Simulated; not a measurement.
# Tc of V (Im-3m) from its phonons

What Tc do the phonons of V (Im-3m) give, and how does it depend on μ*? The cell shown first is a relaxed one, from steps not shown here.

Program: an electronic-structure code. Level of theory: DFT PBE, scalar-relativistic, plane waves, PseudoDojo norm-conserving pseudopotentials, in the first sound run; inputs show where later runs differ. Results are calculated unless marked as measured.

### Step 1. The cell after earlier relaxation steps

It takes space group Im-3m (No. 229, cubic). Conventional cell: a = 2.996 Å, b = 2.996 Å, c = 2.996 Å, α = 90.00°, β = 90.00°, γ = 90.00°. Nearest to V lie 8 V at 2.59 Å.

### Step 2. Electron–phonon run: PseudoDojo files

The run that gives the couplings also evaluates McMillan's and Allen and Dynes's formulas and, where asked, the Eliashberg equations, over a range of μ*.

File input.yaml:

```yaml
crystal:
  lattice:
    - [-1.4978721326, 1.4978721326, 1.4978721326]
    - [1.4978721326, -1.4978721326, 1.4978721326]
    - [1.4978721326, 1.4978721326, -1.4978721326]
  atoms:
    - { symbol: V, position: [0.0, 0.0, 0.0] }
kpoints:
  mp_grid: { grid: [12, 12, 12] }
hamiltonian:
  xc: pbe
  pseudopotentials: { kind: nc, accuracy: standard }
scf:
  occupations: { method: methfessel_paxton, width: 0.2 }
output:
  eigenvalues: true
phonons:
  method: dfpt
  qmesh: [3, 3, 3]
  temperatures: { t_max: 1000, t_step: 50 }
  qpath:
    path:
      - [[0.0, 0.0, 0.0], [0.5, -0.5, 0.5], [0.0, 0.0, 0.5], [0.0, 0.0, 0.0], [0.25, 0.25, 0.25], [0.5, -0.5, 0.5]]
      - [[0.25, 0.25, 0.25], [0.0, 0.0, 0.5]]
    npoints: 10
  electrical_resistivity:
    mesh: [16, 16, 16]
    temperatures: [20.0, 50.0, 80.0, 100.0, 150.0, 200.0, 273.0, 300.0, 400.0, 500.0, 600.0, 800.0]
  superconductivity: { mesh: [16, 16, 16], eliashberg_equations: false }
```

Command:

```console
> dft run input.yaml --threads 4 --pin off --max-ram 10240MiB --backend cpu --events-out ev --progress --plain --runs-dir out
```

Numbers of over 12 decimals in the logs are rounded to 6 here.

Output:

```text
Engine: dft, aarch64-unknown-linux-gnu
Pseudopotentials: kind: nc
Pseudopotential: V, nc, valence charge 13, recommended cutoff 1142.878222 eV (normal), V.nc.paw (PseudoDojo's, or run here from an input of PseudoDojo's; its table is named by hamiltonian.pseudopotentials.accuracy)
Functional definition: PBE
  parameter kappa = 0.804
  parameter beta = 0.066725
  exchange = pbe_x(kappa = kappa, mu = beta*pi^2/3)
  correlation = pbe_c(beta = beta)
Crystal: 1 atoms, lattice volume = 13.443 Å³
Basis set: ecut = 1142.878222 eV, 1205 PW (Γ), exchange–correlation on 60×60×60 points (8 copies of the dense FFT grid, shifted against one another)
Bands: 11, of which v1, the nominal top of the filled ones, is band 7 counted from 1 (6 counted from 0)
Symmetry: 48 space group operations
k-points: 72 of 1728
Non-local potential: V, projectors of the file, l = 0: 2, l = 1: 2, l = 2: 2
Initial density: superposition of atomic densities (chi_scale 0.1, normalization cell)
Initial wavefunctions: pseudopotential atomic-orbital guess
Functional: x = pbe(κ = 0.804, μ = 0.219515), c = pbe(β = 0.066725)
SCF iter   1: F=—  HF=-2008.701246 eV  |F-HF|=—  |Δ(HF+E_count)|=         —  Δρ=9.14e-2  dr2=9.23e-1  ethr=3.10e-3  ⟨swp⟩=6.4  Hψ=5322  notcnv=0
preconditioner: auto → none  [metal: Δε(μ)=0.031 eV  Ē_g=7.087 eV  σ=0.200 eV  W_gap=0.13  n_scr=0 (ndim 8)  ℏωp=22.6 eV  f_vac=0.000  D(μ)=2.19/eV (n_scr^D=42)]
SCF iter   2: F=—  HF=-2008.465311 eV  |F-HF|=—  |Δ(HF+E_count)|=   2.36e-1  S|Δr|=    0.00e0  Δρ=4.14e-2  dr2=1.15e-1  ethr=3.10e-3  ⟨swp⟩=3.3  Hψ=2327  notcnv=0  defer=10
SCF iter   3: F=—  HF=-2008.431468 eV  |F-HF|=—  |Δ(HF+E_count)|=   3.38e-2  S|Δr|=    0.00e0  Δρ=1.34e-2  dr2=3.79e-3  ethr=8.85e-4  ⟨swp⟩=2.5  Hψ=1558  notcnv=0  defer=10
SCF iter   4: F=—  HF=-2008.431758 eV  |F-HF|=—  |Δ(HF+E_count)|=   2.90e-4  S|Δr|=    0.00e0  Δρ=1.28e-3  dr2=5.84e-5  ethr=2.91e-5  ⟨swp⟩=1.1  Hψ=842  notcnv=0  defer=10
SCF iter   5: F=—  HF=-2008.431744 eV  |F-HF|=—  |Δ(HF+E_count)|=   1.33e-5  S|Δr|=    0.00e0  Δρ=7.44e-5  dr2=1.45e-7  ethr=4.50e-7  ⟨swp⟩=2.3  Hψ=1014  notcnv=0  defer=10
SCF iter   6: F=—  HF=-2008.431744 eV  |F-HF|=—  |Δ(HF+E_count)|=   3.87e-7  S|Δr|=    0.00e0  Δρ=2.02e-5  dr2=7.80e-9  ethr=1.12e-9  ⟨swp⟩=2.1  Hψ=1237  notcnv=0  defer=10
SCF iter   7: F=—  HF=-2008.431744 eV  |F-HF|=—  |Δ(HF+E_count)|=   3.54e-9  S|Δr|=    0.00e0  Δρ=1.17e-6  dr2=2.54e-11  ethr=6.00e-11  ⟨swp⟩=2.0  Hψ=1248  notcnv=0  defer=10
SCF iter   8: F=-2008.431744 eV  HF=-2008.431744 eV  |F-HF|=5.23e-12  |Δ(HF+E_count)|=  9.09e-12  S|Δr|=    0.00e0  Δρ=5.55e-7  dr2=8.06e-12  ethr=1.00e-12  ⟨swp⟩=8.3  Hψ=4402  notcnv=0
SCF 1 converged in 8 iterations: F = -2008.431744 eV  dr2 = 8.06e-12
NSCF: frozen V_eff on 72 k-points
NSCF: frozen V_eff on 163 k-points
DFPT response loops at q = (0, 0, 0) (fractional): preconditioner auto → Kerker (q_TF=auto, 2.713 Å⁻¹) (partly filled bands, converged f_vac=0.000); β = 1.00, the filter's whole step (`scf.mixing.beta` (0.50) is not read by the response loops under this deck's `scf.mixing.preconditioner`; to damp them name `kerker` or `kerker_dos`, under which they read `scf.mixing.beta`, and type it under 1.00, their step now; both keys bind the ground state too); Broyden in place of MSR1
NSCF: frozen V_eff on 1872 k-points
DFPT response loops at q = (0, 0, 0.333333) (fractional): mixed as the last ones told, above
NSCF: frozen V_eff on 1872 k-points
DFPT response loops at q = (0, 0.333333, 0.333333) (fractional): mixed as the last ones told, above
NSCF: frozen V_eff on 1020 k-points
DFPT response loops at q = (0.333333, 0.333333, -0.333333) (fractional): mixed as the last ones told, above
SCF iter   1: F=—  HF=-2008.701246 eV  |F-HF|=—  |Δ(HF+E_count)|=         —  Δρ=9.14e-2  dr2=9.23e-1  ethr=3.10e-3  ⟨swp⟩=6.4  Hψ=5322  notcnv=0
SCF iter   2: F=—  HF=-2008.465311 eV  |F-HF|=—  |Δ(HF+E_count)|=   2.36e-1  S|Δr|=    0.00e0  Δρ=4.14e-2  dr2=1.15e-1  ethr=3.10e-3  ⟨swp⟩=3.3  Hψ=2327  notcnv=0  defer=10
SCF iter   3: F=—  HF=-2008.431468 eV  |F-HF|=—  |Δ(HF+E_count)|=   3.38e-2  S|Δr|=    0.00e0  Δρ=1.34e-2  dr2=3.79e-3  ethr=8.85e-4  ⟨swp⟩=2.5  Hψ=1558  notcnv=0  defer=10
SCF iter   4: F=—  HF=-2008.431758 eV  |F-HF|=—  |Δ(HF+E_count)|=   2.90e-4  S|Δr|=    0.00e0  Δρ=1.28e-3  dr2=5.84e-5  ethr=2.91e-5  ⟨swp⟩=1.1  Hψ=842  notcnv=0  defer=10
SCF iter   5: F=—  HF=-2008.431744 eV  |F-HF|=—  |Δ(HF+E_count)|=   1.33e-5  S|Δr|=    0.00e0  Δρ=7.44e-5  dr2=1.45e-7  ethr=4.50e-7  ⟨swp⟩=2.3  Hψ=1014  notcnv=0  defer=10
SCF iter   6: F=—  HF=-2008.431744 eV  |F-HF|=—  |Δ(HF+E_count)|=   3.87e-7  S|Δr|=    0.00e0  Δρ=2.02e-5  dr2=7.80e-9  ethr=1.12e-9  ⟨swp⟩=2.1  Hψ=1237  notcnv=0  defer=10
SCF iter   7: F=—  HF=-2008.431744 eV  |F-HF|=—  |Δ(HF+E_count)|=   3.54e-9  S|Δr|=    0.00e0  Δρ=1.17e-6  dr2=2.54e-11  ethr=6.00e-11  ⟨swp⟩=2.0  Hψ=1248  notcnv=0  defer=10
SCF iter   8: F=-2008.431744 eV  HF=-2008.431744 eV  |F-HF|=5.68e-12  |Δ(HF+E_count)|=  9.09e-12  S|Δr|=    0.00e0  Δρ=5.56e-7  dr2=8.10e-12  ethr=1.00e-12  ⟨swp⟩=3.0  Hψ=1800  notcnv=0
SCF 2 converged in 8 iterations: F = -2008.431744 eV  dr2 = 8.10e-12
NSCF: frozen V_eff on 72 k-points
NSCF: frozen V_eff on 145 k-points
[...]
SCF converged after 8 iterations
Stability not checked: this state was not tested for a lower state beside it, because cold or Methfessel-Paxton smearing, or corrected tetrahedra, fill the levels in a way that the test cannot read (fill_not_monotonic; see scf.lower_state_search)
Free energy (F): -2008.431744 eV
Harris-Foulkes:  -2008.431744 eV  (|F-HF|=5.23e-12)
Internal energy: -2008.428487 eV  (E = F + TS)
E sigma→0 (E₀):  -2008.430930 eV
Entropy (-TS):   -0.003257 eV (-3.257 meV/atom)
Fermi energy:    16.701658 eV
--- Per-component energies (eV) ---
  E_band       = -142.305778
  E_kinetic    = 827.911487
  E_local      = -1455.103467  (includes V_loc(G=0)·N_el)
  E_nonlocal   = 17.633023
  E_hartree    = 390.841396
  E_xc         = -311.577331
  E_vxc        = -314.429676  (∫ρ·V_xc dr)
  E_ewald      = -1478.133595
  E_smearing   = -0.003257  (= −TS)
  E_closure    = 0.000000  (closes the sum)
  Σ components = -2008.431744   (vs F -2008.431744, Δ=0.00e0)
--- Band table (eV; the first three rows and the last of 72) ---
  k-point 0: bands = [... 3 lower, -20.3033, 10.0933, 17.1290, 17.1290, 17.1290, 19.1490, 19.1490, 37.2844]
  k-point 1: bands = [... 3 lower, -20.3038, 10.3726, 17.0102, 17.0998, 17.3294, 19.0181, 19.1573, 36.7476]
  k-point 2: bands = [... 3 lower, -20.3050, 11.1557, 16.6984, 16.9431, 17.9023, 18.8161, 19.1906, 35.1925]
[...]
300.00      2.3742e1              no      2.3742e1      2.3742e1      2.3742e1        2.4181e1          2.4284e1
    400.00      3.2352e1              no      3.2352e1      3.2352e1      3.2352e1        3.3033e1          3.3099e1
    500.00      4.0811e1              no      4.0811e1      4.0811e1      4.0811e1        4.1811e1          4.1752e1
    600.00      4.9194e1              no      4.9194e1      4.9194e1      4.9194e1        5.0581e1          5.0324e1
    800.00      6.5792e1             yes      6.5792e1      6.5792e1      6.5792e1        6.8184e1          6.7271e1
  mean free path at 20 K (of a tensor a third of its trace): 7871 nm by what each carries, 2586 by the Fermi surface alone
  Hall coefficient in a weak field at 20 K (a third of the trace): (none: it, or that of a finer mesh, parts from a neighbouring mesh's by over half of the finer one's) (as a tensor it moves by 177.8 % between the two finest meshes); by each state's relaxation time: -1.306e-10 m³/C; by a constant relaxation time: 7.254e-11 m³/C
  mean free path at 50 K (of a tensor a third of its trace): 73.9 nm by what each carries, 47.7 by the Fermi surface alone
  Hall coefficient in a weak field at 50 K (a third of the trace): 4.864e-11 m³/C (as a tensor it moves by 0.6 % between the two finest meshes); by each state's relaxation time: 4.969e-11 m³/C; by a constant relaxation time: 7.254e-11 m³/C
  mean free path at 80 K (of a tensor a third of its trace): 15.0 nm by what each carries, 11.6 by the Fermi surface alone
  Hall coefficient in a weak field at 80 K (a third of the trace): 6.421e-11 m³/C (as a tensor it moves by 2.0 % between the two finest meshes); by each state's relaxation time: 6.643e-11 m³/C; by a constant relaxation time: 7.251e-11 m³/C
  mean free path at 100 K (of a tensor a third of its trace): 8.61 nm by what each carries, 6.99 by the Fermi surface alone
  Hall coefficient in a weak field at 100 K (a third of the trace): 6.776e-11 m³/C (as a tensor it moves by 1.9 % between the two finest meshes); by each state's relaxation time: 6.897e-11 m³/C; by a constant relaxation time: 7.249e-11 m³/C
  mean free path at 150 K (of a tensor a third of its trace): 4.04 nm by what each carries, 3.46 by the Fermi surface alone
  Hall coefficient in a weak field at 150 K (a third of the trace): 7.100e-11 m³/C (as a tensor it moves by 1.8 % between the two finest meshes); by each state's relaxation time: 7.076e-11 m³/C; by a constant relaxation time: 7.247e-11 m³/C
  mean free path at 200 K (of a tensor a third of its trace): 2.70 nm by what each carries, 2.33 by the Fermi surface alone
  Hall coefficient in a weak field at 200 K (a third of the trace): 7.228e-11 m³/C (as a tensor it moves by 1.7 % between the two finest meshes); by each state's relaxation time: 7.157e-11 m³/C; by a constant relaxation time: 7.248e-11 m³/C
  mean free path at 273 K (of a tensor a third of its trace): 1.86 nm by what each carries, 1.61 by the Fermi surface alone
  Hall coefficient in a weak field at 273 K (a third of the trace): 7.355e-11 m³/C (as a tensor it moves by 1.6 % between the two finest meshes); by each state's relaxation time: 7.260e-11 m³/C; by a constant relaxation time: 7.251e-11 m³/C
  mean free path at 300 K (of a tensor a third of its trace): 1.68 nm by what each carries, 1.45 by the Fermi surface alone
  Hall coefficient in a weak field at 300 K (a third of the trace): 7.396e-11 m³/C (as a tensor it moves by 1.6 % between the two finest meshes); by each state's relaxation time: 7.297e-11 m³/C; by a constant relaxation time: 7.252e-11 m³/C
  mean free path at 400 K (of a tensor a third of its trace): 1.24 nm by what each carries, 1.06 by the Fermi surface alone
  Hall coefficient in a weak field at 400 K (a third of the trace): 7.541e-11 m³/C (as a tensor it moves by 1.8 % between the two finest meshes); by each state's relaxation time: 7.433e-11 m³/C; by a constant relaxation time: 7.262e-11 m³/C
  mean free path at 500 K (of a tensor a third of its trace): 0.999 nm by what each carries, 0.844 by the Fermi surface alone
  Hall coefficient in a weak field at 500 K (a third of the trace): 7.685e-11 m³/C (as a tensor it moves by 2.1 % between the two finest meshes); by each state's relaxation time: 7.572e-11 m³/C; by a constant relaxation time: 7.277e-11 m³/C
  mean free path at 600 K (of a tensor a third of its trace): 0.840 nm by what each carries, 0.700 by the Fermi surface alone
  Hall coefficient in a weak field at 600 K (a third of the trace): 7.841e-11 m³/C (as a tensor it moves by 2.4 % between the two finest meshes); by each state's relaxation time: 7.724e-11 m³/C; by a constant relaxation time: 7.299e-11 m³/C
  mean free path at 800 K (of a tensor a third of its trace): 0.650 nm by what each carries, 0.524 by the Fermi surface alone
  Hall coefficient in a weak field at 800 K (a third of the trace): 8.235e-11 m³/C (as a tensor it moves by 2.8 % between the two finest meshes); by each state's relaxation time: 8.114e-11 m³/C; by a constant relaxation time: 7.364e-11 m³/C
  the resistivity times a path that all electrons share, by the Fermi surface of the deck's mesh alone (a third of the trace): 3.445e-16 Ω·m²
  not converged in the mesh (λ; λ_tr; the resistivity at 20 K by 19.79 %; the resistivity at 50 K by 13.11 %; the resistivity at 80 K by 8.92 %; the resistivity at 100 K by 8.11 %; the resistivity at 150 K by 7.43 %; the resistivity at 200 K by 7.13 %; the resistivity at 273 K by 6.68 %; the resistivity at 300 K by 6.48 %; the resistivity at 400 K by 5.60 %; the resistivity at 500 K by 4.61 %; the resistivity at 600  [...]
  vibrations of 27 cells: unjudged by the run; compare a larger repeat
  the changes of the potential over all sites missed a rigid shift's by 0.00 % (the site terms' by 0.00 %)
  at the force constants' own smearing the fine mesh and the k-points of their solves give squared frequencies that differ by 29.4 % of the larger at the most, at (0, 0.3333, 0.3333)
--- Superconductivity: potentials and phonons of a 3×3×3 supercell ---
  pairing by harmonic phonons, in the closed forms alone; spin fluctuations are left out, and so is spin–orbit coupling
           mesh         λ    ħω_log (meV)  μ* declared at (meV)
       16×16×16    1.4449          18.898               21.184
          8×8×8    1.4938          18.975               21.183
          4×4×4    1.0595          21.801               22.720
  λ by the species' shares of the modes' patterns: V 1.4449
  transition temperature on the deck's mesh (K), isotropic and anisotropic, restricted to the Fermi surface (FSR) and over the full bandwidth (FBW), and the last with the density of states resolved in a narrower window:
        μ*   McMillan   Allen–Dynes      iso. FSR      iso. FBW    aniso. FSR    aniso. FBW  narrow window
      0.08     25.583        28.551             -             -             -             -              -
      0.10     24.108        26.662             -             -             -             -              -
      0.12     22.634        24.835             -             -             -             -              -
      0.13     21.898        23.942             -             -             -             -              -
      0.14     21.164        23.062             -             -             -             -              -
      0.16     19.702        21.338             -             -             -             -              -
      0.20     16.814        18.024             -             -             -             -              -
  not judged without the Eliashberg equations: between neighbouring meshes, the two finest first, λ moves by 3.39 % and 29.07 %
  vibrations of 27 cells: unjudged by the run; compare a larger repeat
  the changes of the potential over all sites missed a rigid shift's by 0.00 % (the site terms' by 0.00 %)
  at the force constants' own smearing the fine mesh and the k-points of their solves give squared frequencies that differ by 29.4 % of the larger at the most, at (0, 0.3333, 0.3333)
```

Wall time 1.9 min (4 threads of Arm Neoverse V2, shared host); peak memory 1.5 GiB.

This run has no spin polarisation, although V can carry a moment.

Numbers from this step:

```
volume per atom                                                                : 13.44 Å³
metallic on mesh                                                               : yes
gap on the k-mesh                                                              : 0 eV
zero point energy                                                              : 0.03036 eV/cell
share of imaginary modes in the plain interpolation between solved wavevectors : 0
highest frequency, solved or plainly interpolated                              : 223.3 cm⁻¹
Debye temperature (second moment)                                              : 309 K
resistivity at 300 K                                                           : 23.74 μΩ cm
coupling constant λ                                                            : 1.445
density of states at the Fermi level                                           : 0.9249 states/eV a spin and cell
log mean phonon energy ħω_log                                                  : 18.9 meV
transport coupling constant λ_tr                                               : 1.409, 1.409, 1.409 (xx, yy, zz)
Drude plasma energy                                                            : 8.142, 8.142, 8.142 eV (xx, yy, zz)
resistivity times mean free path                                               : 3.445, 3.445, 3.445 × 10⁻¹⁶ Ω m² (xx, yy, zz)
second-moment phonon energy ħω₂                                                : 21.18 meV
coupling λ by branch                                                           : 0.613, 0.474, 0.357 (branches by rank of frequency)
```

Transition temperatures:

```csv
μ*,McMillan Tc (K),Allen–Dynes Tc (K)
0.08,25.6,28.6
0.1,24.1,26.7
0.12,22.6,24.8
0.13,21.9,23.9
0.14,21.2,23.1
0.16,19.7,21.3
0.2,16.8,18
```

(Continued in part 2 of 2.)

[Logs are printed without paths, hosts, clocks, repeated set-up lines and the standing remarks that a program may print on its own settings, such as how far it seeks lower states.]

[Hosts, paths, dates, database ids (printed as entryN), source tags and the programs' standing remarks are cut or masked in the printed files.]
